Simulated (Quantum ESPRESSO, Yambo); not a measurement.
**TiS3 (P2_1/m): G0W0 in Yambo against the bands**

Wanted: the cheapest bands that holds the gap of TiS3 (P2_1/m).

Calculated with Yambo 5.3.0; LDA and many-body steps on it, plane waves.

Most raw output is cut from this account.

The database entry behind the starting cell differs from later determinations by our own check (axes up to 0.6 % short), so it need not match the best structure at ambient conditions.

### 1. The starting structure

Symmetry: P2_1/m, No. 11, monoclinic system. Conventional cell: a = 4.948 Å, b = 3.379 Å, c = 8.748 Å, α = 90.00°, β = 97.62°, γ = 90.00°. Ti has 8 S at 2.44 to 2.63 Å nearest. Nearest to S lie 1 S at 2.04 Å and 2 Ti at 2.45 Å. Nearest to S lie 4 Ti at 2.44 to 2.63 Å. S has 1 S at 2.04 Å and 2 Ti at 2.46 Å nearest. Farther neighbours and most contacts between anions are not listed.

As a file:

```cif
data_structure
_symmetry_space_group_name_H-M 'P2_1/m'
_symmetry_Int_Tables_number 11
_cell_length_a 4.9476
_cell_length_b 3.3787
_cell_length_c 8.7479
_cell_angle_alpha 90.000
_cell_angle_beta 97.617
_cell_angle_gamma 90.000
_cell_volume 144.94
loop_
_atom_site_label
_atom_site_type_symbol
_atom_site_symmetry_multiplicity
_atom_site_Wyckoff_symbol
_atom_site_fract_x
_atom_site_fract_y
_atom_site_fract_z
_atom_site_occupancy
Ti1 Ti 2 e 0.28510 0.25000 0.15152 1
S1 S 2 e 0.46858 0.25000 0.68044 1
S2 S 2 e 0.76208 0.25000 0.05103 1
S3 S 2 e 0.88081 0.25000 0.67917 1
```

Geometry: measured (diffraction); atoms relaxed with LDA. The runs that relaxed it are not among those shown.

### 2. 46 bands

This step: Yambo 5.3.0; G0W0 on LDA, plane waves, norm-conserving pseudopotentials.

Now the one-shot GW correction: screening in the RPA, then the self-energy of the levels asked for.

gw1.in

```
HF_and_locXC
gw0
dyson
ppa
em1d
rim_cut
RandQpts= 1000000
RandGvec= 1 RL
EXXRLvcs= 76 Ry
VXCRLvcs= 304 Ry
Chimod= "HARTREE"
% BndsRnXp
 1 | 46 |
%
NGsBlkXp= 5.5 Ry
% LongDrXp
 1 | 1 | 1 |
%
% GbndRnge
 1 | 46 |
%
DysSolver= "n"
ExtendOut
PPAPntXp= 27.21138 eV
% QPkrange
 1 | 1 | 29 | 32 |
 2 | 2 | 29 | 32 |
%
```

On the command line:

```bash
$ OMP_NUM_THREADS=2 mpirun -n 2 yambo -F gw1.in -J gw1 -C gw1 > gw1.log
```

Elapsed: 60 s, on 2 MPI ranks of Arm Neoverse V2, shared host; peak memory 2.6 GiB; 3.7 min of CPU time.

This step gave:

- G0W0 gap on the points computed: 0.9603 eV
- starting gap on the mesh: 0.1365 eV
- k of the valence top: 0, 0, 0
- k of the conduction bottom: 0, 0, -0.5
- least direct G0W0 gap on the computed points: 0.9737 eV
- Z at the valence top: 0.7634
- Z at the conduction bottom: 0.7431

The gap on the mesh goes from 0.14 eV to 0.96 eV, a correction of +0.82 eV.

### 3. 65 bands

gw2.in, as its differences from gw1.in of step 2:

```diff
@@ -12,3 +12,3 @@
 % BndsRnXp
- 1 | 46 |
+ 1 | 65 |
 %
@@ -19,3 +19,3 @@
 % GbndRnge
- 1 | 46 |
+ 1 | 65 |
 %
```

On the command line:

```bash
$ OMP_NUM_THREADS=2 mpirun -n 2 yambo -F gw2.in -J gw2 -C gw2 > gw2.log
```

Wall time 1.9 min (2 MPI ranks); peak memory 2.6 GiB.

This step gave:

```
G0W0 gap on the points computed              : 0.8874 eV
starting gap on the mesh                     : 0.1365 eV
k of the valence top                         : 0, 0, 0
k of the conduction bottom                   : 0, 0, -0.5
least direct G0W0 gap on the computed points : 0.9040 eV
Z at the valence top                         : 0.7737
Z at the conduction bottom                   : 0.7609
```

Against the run before, the gap moves by −0.073 eV.

### 4. 101 bands

gw3.in, as its differences from gw2.in of step 3:

```diff
@@ -12,3 +12,3 @@
 % BndsRnXp
- 1 | 65 |
+ 1 | 101 |
 %
@@ -19,3 +19,3 @@
 % GbndRnge
- 1 | 65 |
+ 1 | 101 |
 %
```

On the command line:

```bash
$ OMP_NUM_THREADS=2 mpirun -n 2 yambo -F gw3.in -J gw3 -C gw3 > gw3.log
```

Wall time 3.5 min (2 MPI ranks); peak memory 2.6 GiB; 13 min of CPU time.

This step gave:

```
G0W0 gap on the points computed              : 1.003 eV
starting gap on the mesh                     : 0.1365 eV
k of the valence top                         : 0, 0, 0
k of the conduction bottom                   : 0, 0, -0.5
least direct G0W0 gap on the computed points : 1.020 eV
```

Against the run before, the gap moves by +0.116 eV.

### 5. 160 bands

gw4.in, as its differences from gw3.in of step 4:

```diff
@@ -12,3 +12,3 @@
 % BndsRnXp
- 1 | 101 |
+ 1 | 160 |
 %
@@ -19,3 +19,3 @@
 % GbndRnge
- 1 | 101 |
+ 1 | 160 |
 %
```

On the command line:

```bash
$ OMP_NUM_THREADS=2 mpirun -n 2 yambo -F gw4.in -J gw4 -C gw4 > gw4.log
```

Elapsed: 6.2 min, on 2 MPI ranks; peak memory 2.6 GiB.

Numbers from this step:

| Quantity | Value |
| --- | --- |
| G0W0 gap on the points computed | 1.007 eV |
| starting gap on the mesh | 0.1365 eV |
| k of the valence top | 0, 0, 0 |
| k of the conduction bottom | 0, 0, -0.5 |
| least direct G0W0 gap on the computed points | 1.024 eV |

Against the run before, the gap moves by +0.003 eV.

### 6. 231 bands

gw5.in, as its differences from gw4.in of step 5:

```diff
@@ -12,3 +12,3 @@
 % BndsRnXp
- 1 | 160 |
+ 1 | 231 |
 %
@@ -19,3 +19,3 @@
 % GbndRnge
- 1 | 160 |
+ 1 | 231 |
 %
```

On the command line:

```bash
$ OMP_NUM_THREADS=2 mpirun -n 2 yambo -F gw5.in -J gw5 -C gw5 > gw5.log
```

The job ended after 9.2 min (2 MPI ranks; peak memory 2.7 GiB).

This step gave:

```yaml
g0w0_gap_on_the_points_computed: 0.9997 eV
starting_gap_on_the_mesh: 0.1365 eV
k_of_the_valence_top: 0, 0, 0
k_of_the_conduction_bottom: 0, 0, -0.5
least_direct_g0w0_gap_on_the_computed_points: 1.017 eV
```

Against the run before, the gap moves by −0.007 eV.

### 7. 311 bands

gw6.in, as its differences from gw5.in of step 6:

```diff
@@ -12,3 +12,3 @@
 % BndsRnXp
- 1 | 231 |
+ 1 | 311 |
 %
@@ -19,3 +19,3 @@
 % GbndRnge
- 1 | 231 |
+ 1 | 311 |
 %
```

On the command line:

```bash
$ OMP_NUM_THREADS=2 mpirun -n 2 yambo -F gw6.in -J gw6 -C gw6 > gw6.log
```

Elapsed: 13 min, on 2 MPI ranks; peak memory 3.4 GiB; 49 min of CPU time.

This step gave:

```
G0W0 gap on the points computed              : 0.9898 eV
starting gap on the mesh                     : 0.1365 eV
k of the valence top                         : 0, 0, 0
k of the conduction bottom                   : 0, 0, -0.5
least direct G0W0 gap on the computed points : 1.007 eV
```

Against the run before, the gap moves by −0.010 eV.

### 8. Side by side

Times are wall times on 2 MPI ranks of Arm Neoverse V2, shared host, good to a factor of about two.

```csv
run,mesh,bands,screening cutoff (eV),DFT gap (eV),gap on the mesh (eV),direct (eV),time
46 bands,4×4×2,46,74.8,0.136,0.960,0.974,60 s
65 bands,4×4×2,65,74.8,0.136,0.887,0.904,1.9 min
101 bands,4×4×2,101,74.8,0.136,1.003,1.020,3.5 min
160 bands,4×4×2,160,74.8,0.136,1.007,1.024,6.2 min
231 bands,4×4×2,231,74.8,0.136,1.000,1.017,9.2 min
311 bands,4×4×2,311,74.8,0.136,0.990,1.007,13 min
```

### 9. Results

* 46 bands: 0.960 eV
* 65 bands: 0.887 eV
* 101 bands: 1.003 eV
* 160 bands: 1.007 eV
* 231 bands: 1.000 eV
* 311 bands: 0.990 eV
* known limits: not at the basis limit; coarse k mesh

The setting moved: bands. From 46 bands to 311 bands the gap moves by +0.03 eV, for 13 times the time, not steadily: it passes through 0.89 eV. It holds to 0.03 eV from 101 bands on. Bands and screening cutoff are coupled, so a series along one setting does not show full convergence. Bands and cutoff are finite, so the gap is not at the basis limit. The miss can reach some tenths of an eV and take either sign; the mesh is an error of its own. In the G0W0 runs levels were corrected at 2 k points alone, so a gap called «on the mesh» is the least over those, and an edge elsewhere would be missed. The 4×4×2 mesh is coarse for this cell, which bears on the long-range parts of exchange and screening.

[Paths, hosts, dates, memory and timing lines, banners, echoed tables and standing remarks are left out of the program output.]

[Logs are printed without paths, hosts, clocks, repeated set-up lines and the standing remarks that a program may print on its own settings, such as how far it seeks lower states.]

[Runs of the session that timed out or met a known fault of the program may be left out.]

[Hosts, paths, dates, database ids (printed as entryN), source tags and the programs' standing remarks are cut or masked in the printed files.]

[This study's Quantum ESPRESSO runs used version 7.5.]
